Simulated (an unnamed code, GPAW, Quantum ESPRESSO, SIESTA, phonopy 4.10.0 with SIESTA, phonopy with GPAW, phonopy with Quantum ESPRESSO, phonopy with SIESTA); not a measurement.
# WC (Qusongite): frozen phonons in the unit cell, part 2 of 2

Wanted: relaxed cell and Γ modes of WC (Qusongite), from more than one program.

Quantum ESPRESSO 7.5; DFT LDA, scalar-relativistic, plane waves, JTH PAW pseudopotentials (first level; the others are named where they enter).

So far, highest optical zone-centre mode (no LO-TO term) (cm⁻¹): step 5 (from forces to phonons, Quantum ESPRESSO LDA (own cell)) 631; step 8 (force constants by phonopy, GPAW LDA (own cell)) 632; step 11 (force constants by phonopy, SIESTA LDA TZP) 650.

### Step 13. Forces on displaced atoms, SIESTA LDA SZP

Strictly confined atomic orbitals (SZP) keep the basis small; forces then carry an error of the basis and a ripple from the real-space grid.

This step: DFT LDA, numerical atomic orbitals (SZP), PseudoDojo norm-conserving pseudopotentials converted to PSML (SIESTA 5.4.2).

forces.py

```python
import os
import numpy as np
from ase.io import read, write
from ase.units import Rydberg
from ase.calculators.siesta import Siesta
from ase.calculators.siesta.parameters import Species
from glob import glob

def calculator(label):
    return Siesta(label='siesta', directory=label, command='mpirun -n 4 siesta < PREFIX.fdf > PREFIX.out', xc='PW92', basis_set='SZP',
                  energy_shift=0.002 * Rydberg, mesh_cutoff=800 * Rydberg, spin='non-polarized', pseudo_path=os.path.abspath('pseudo'), symlink_pseudos=True,
                  species=[Species(symbol=e, basis_set='SZP', pseudopotential=e + '.psml') for e in ['W', 'C']],
                  fdf_arguments={'kgrid.MonkhorstPack': ['18 0 0 0.0', '0 18 0 0.0', '0 0 14 0.0'], 'SCF.DM.Tolerance': 1e-6, 'MaxSCFIterations': 200, 'SCF.MustConverge': True,
                                 'ElectronicTemperature': '0.1 eV', 'SCF.Mixer.Weight': 0.2, 'SCF.Mixer.History': 8, 'Diag.ParallelOverK': True,
                                 'Grid.CellSampling': ['0.5 0.5 0.0', '0.5 0.0 0.5', '0.0 0.5 0.5']})

forces = []
for name in sorted(glob('POSCAR-*')):
    atoms = read(name, format='vasp')
    atoms.calc = calculator(name.replace('POSCAR', 'disp'))
    forces.append(atoms.get_forces())
    print(name, 'energy', round(atoms.get_potential_energy(), 6), 'eV  largest force', round(float(abs(forces[-1]).max()), 5), 'eV/A', flush=True)
np.save('forces.npy', np.array(forces))
```

POSCAR

```
W  C 
 1.0000000000000000
     2.8843204351873668    0.0000000000000000    0.0000000000000000
    -1.4421602175936834    2.4978947695268472    0.0000000000000000
     0.0000000000000000    0.0000000000000000    2.8120297999999999
 W   C  
   1   1
Direct
  0.0000000000000000  0.0000000000000000  0.0000000000000000
  0.6666666666666666  0.3333333333333333  0.4999999999999999
```

displace.py

```python
import phonopy
from phonopy.interface.calculator import read_crystal_structure, write_supercells_with_displacements

cell, info = read_crystal_structure('POSCAR', interface_mode='vasp')
ph = phonopy.Phonopy(cell, supercell_matrix=[1, 1, 1], primitive_matrix='P')
ph.generate_displacements(distance=0.02)
write_supercells_with_displacements('vasp', ph.supercell, ph.supercells_with_displacements)
ph.save('phonopy_disp.yaml')
print(len(ph.supercells_with_displacements), 'displaced supercells of', len(ph.supercell), 'atoms')
```

On the command line:

```console
$ python displace.py
$ python forces.py
```

Numbers from this step:

```
net force left over, by displaced cell : 2.50e-4, 3.10e-4 eV/Å
```

The largest force component is 0.26 eV/Å.

### Step 14. From forces to phonons, SIESTA LDA SZP

phonons.py

```python
import numpy as np
import phonopy

ph = phonopy.load('phonopy_disp.yaml', produce_fc=False, is_nac=False)
f = np.load('forces.npy')
ph.forces = f - f.mean(axis=1, keepdims=True)
ph.produce_force_constants()
ph.symmetrize_force_constants()
ph.run_qpoints([[0, 0, 0]])
print('THz', np.round(ph.qpoints.frequencies[0], 3))
ph.set_irreps([0, 0, 0], degeneracy_tolerance=0.05)
ph.show_irreps()
```

On the command line:

```console
$ python phonons.py
```

Worked out from the results:

* highest optical zone-centre mode (no LO-TO term): 655.6 cm⁻¹
* lowest optical zone-centre mode: 612.3 cm⁻¹

No LO-TO term; unit eigenvectors of the mass-weighted matrix. The modes at Γ (shares of kinetic energy by element, %):

| mode | frequency (cm⁻¹) | W % | C % |
| --- | --- | --- | --- |
| 1 | 0.0 | 94 | 6 |
| 2 | 0.0 | 94 | 6 |
| 3 | 0.0 | 94 | 6 |
| 4 | 612.3 | 6 | 94 |
| 5 | 655.6 | 6 | 94 |
| 6 | 655.6 | 6 | 94 |

The highest optical mode goes from 631 cm⁻¹ in the first level to 656 cm⁻¹ in the same cell.

### Step 15. The two compared: Quantum ESPRESSO LDA JTH PAW 50 (own cell) and SIESTA LDA SZP

Worked out from the results:

| Item | Value |
| --- | --- |
| root-mean-square difference | 21.48 cm⁻¹ |
| largest difference | 24.82 cm⁻¹ |

Mode numbers are those of the first run; the acoustic modes at Γ are left out. Frequencies side by side, by row:

| q (reciprocal lattice) | mode | Quantum ESPRESSO LDA JTH PAW 50 (own cell) (cm⁻¹) | SIESTA LDA SZP (cm⁻¹) |
| --- | --- | --- | --- |
| 0 0 0 | 4 | 600 | 612.3 |
| 0 0 0 | 5 | 630.8 | 655.6 |
| 0 0 0 | 6 | 630.8 | 655.6 |

The largest difference on the solved modes is 24.8 cm⁻¹, 3.9 % of the first level's highest frequency, between 631 and 656 cm⁻¹ as paired by rank.

### Step 16. All levels side by side

Results are set side by side.

Optical modes at the zone centre, no LO-TO term. Levels:

| level | volume (Å³/atom) | highest (cm⁻¹) | median (cm⁻¹) | lowest optical (cm⁻¹) | imaginary modes |
| --- | --- | --- | --- | --- | --- |
| Quantum ESPRESSO LDA JTH PAW 50 (own cell) | 10.13 | 630.8 | 630.8 | 600 | 0 |
| GPAW LDA 650 (own cell) | 10.08 | 631.9 | 631.9 | 600.4 | 0 |
| SIESTA LDA TZP | 10.13 | 649.8 | 649.8 | 613.5 | 0 |
| SIESTA LDA SZP | 10.13 | 655.6 | 655.6 | 612.3 | 0 |

The highest mode spans 630.8 to 655.6 cm⁻¹ over the rows.

### Step 17. Outcome

```
space group after relaxation                                                : P-6m2
highest and lowest optical mode, Quantum ESPRESSO LDA JTH PAW 50 (own cell) : 631 and 600 cm⁻¹
highest and lowest optical mode, GPAW LDA 650 (own cell)                    : 632 and 600 cm⁻¹
highest and lowest optical mode, SIESTA LDA TZP                             : 650 and 614 cm⁻¹
highest and lowest optical mode, SIESTA LDA SZP                             : 656 and 612 cm⁻¹
highest optical zone-centre mode (no LO-TO term) (first level)              : 630.8 cm⁻¹
```

**Reading.** With Quantum ESPRESSO LDA the optical modes of WC (Qusongite) at the zone centre run from 600 to 631 cm⁻¹, so it is stable at Γ. In the first level's cell, SIESTA LDA TZP misses Quantum ESPRESSO LDA JTH PAW 50 by 2.8 %, and SIESTA LDA SZP, the farthest, misses it by 3.4 % of its highest frequency (root mean square). Each in its own relaxed cell, GPAW LDA 650 misses Quantum ESPRESSO LDA JTH PAW 50 by 0.15 % of its highest frequency (root mean square). Of the further levels SIESTA LDA TZP and SIESTA LDA SZP stand closest, 0.76 % apart by the same measure, nearer to each other than either is to the first. Where modes are paired by rank, a crossing of modes can hide larger changes than these shares show. No row of the table has an imaginary mode at the zone centre; other wavevectors were not solved. These are harmonic frequencies at zero temperature: anharmonic shifts and linewidths and thermal expansion are left out. Spin-orbit coupling is left out, which can matter for the heavy elements here. In a metal the frequencies hang on the k mesh and the smearing, most of all near Kohn anomalies. The unnamed code's run uses PAW files made for PBE under another functional. The electrons are smeared by 0.1 eV in the forces, which acts like an electron temperature; in a metal or semimetal, modes can move by several per cent with it and with the k mesh.

[Host names and launcher messages were left out of these logs when they were recorded.]

[Logs are printed without paths, hosts, clocks, repeated set-up lines and the standing remarks that a program may print on its own settings, such as how far it seeks lower states.]

[Hosts, paths, dates, database ids (printed as entryN), source tags and the programs' standing remarks are cut or masked in the printed files.]
